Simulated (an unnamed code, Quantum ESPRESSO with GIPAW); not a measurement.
# From a field gradient to a quadrupolar line: 39K in KSO2F

A plane-wave PAW calculation (PBEsol, the unnamed code) gives this electric field gradient, in 10²¹ V/m² and Cartesian axes, at one K site of KSO2F (atom 1; KF3O6; site symmetry m):

```
     -0.8369        0.0000       -0.3359
      0.0000        0.4628        0.0000
     -0.3359        0.0000        0.3742
```

39K has spin 3/2, Q = 0.0603 barn and |γ|/2π = 1.9893 MHz/T. The cell is the P2_1/m form of a database entry, atoms and cell relaxed, static and at 0 K. 

**Task.** Find C_Q, η_Q and ν_Q, and the shift and width of the central transition under fast MAS at 9.4 T and 16.4 T.

1. The tensor is symmetric and traceless. Its eigenvalues, ordered by size, are V_xx = 0.4611, V_yy = 0.4628 and V_zz = -0.9238.

2. η_Q = (V_xx − V_yy)/V_zz = 0.002.

3. C_Q = eQV_zz/h. One unit of 10²¹ V/m² with one barn gives 24.18 MHz, so C_Q = 24.18 × 0.0603 × −0.9238 = -1.347 MHz. A spectrum shows its size, not its sign.

4. ν_Q = 3C_Q/[2I(2I−1)] = 0.673 MHz in size, and P_Q = |C_Q|√(1 + η²/3) = 1.347 MHz.

5. The resonances lie at ν0 = 18.70 and 32.63 MHz, so ν_Q/ν0 is 0.036 at most and second order holds. The centre of gravity moves by δ_Q = −(3/40)(P_Q/ν0)² F × 10⁶ ppm, with F = [I(I+1) − 3/4]/[I²(2I−1)²] = 0.3333: -130 ppm at 9.4 T and -42.6 ppm at 16.4 T.

6. Summing the second-order term over orientations gives a full width of 278 ppm (5.2 kHz) and 91.4 ppm (3.0 kHz). In ppm both fall as 1/B²: (9.4/16.4)² = 0.329. The spinning rate must pass the static width for this shape to show cleanly.

The run (unnamed code, SCF and fields at the nuclei, PBEsol, KSO2F, 10 atoms, k-mesh 4×3×3, cutoff 420 eV) took 1.3 s on 4 threads of Intel Xeon Platinum 8375C at 2.90GHz (Ice Lake), shared host.

[Banner, clock, file and message-heading lines were taken out of the pw.x and gipaw.x logs.]

[Logs are printed without paths, hosts, clocks, repeated set-up lines and the standing remarks that a program may print on its own settings, such as how far it seeks lower states.]

[Hosts, paths, dates, database ids (printed as entryN), source tags and the programs' standing remarks are cut or masked in the printed files.]

[This study's Quantum ESPRESSO runs used a patched development version (8.0dev).]
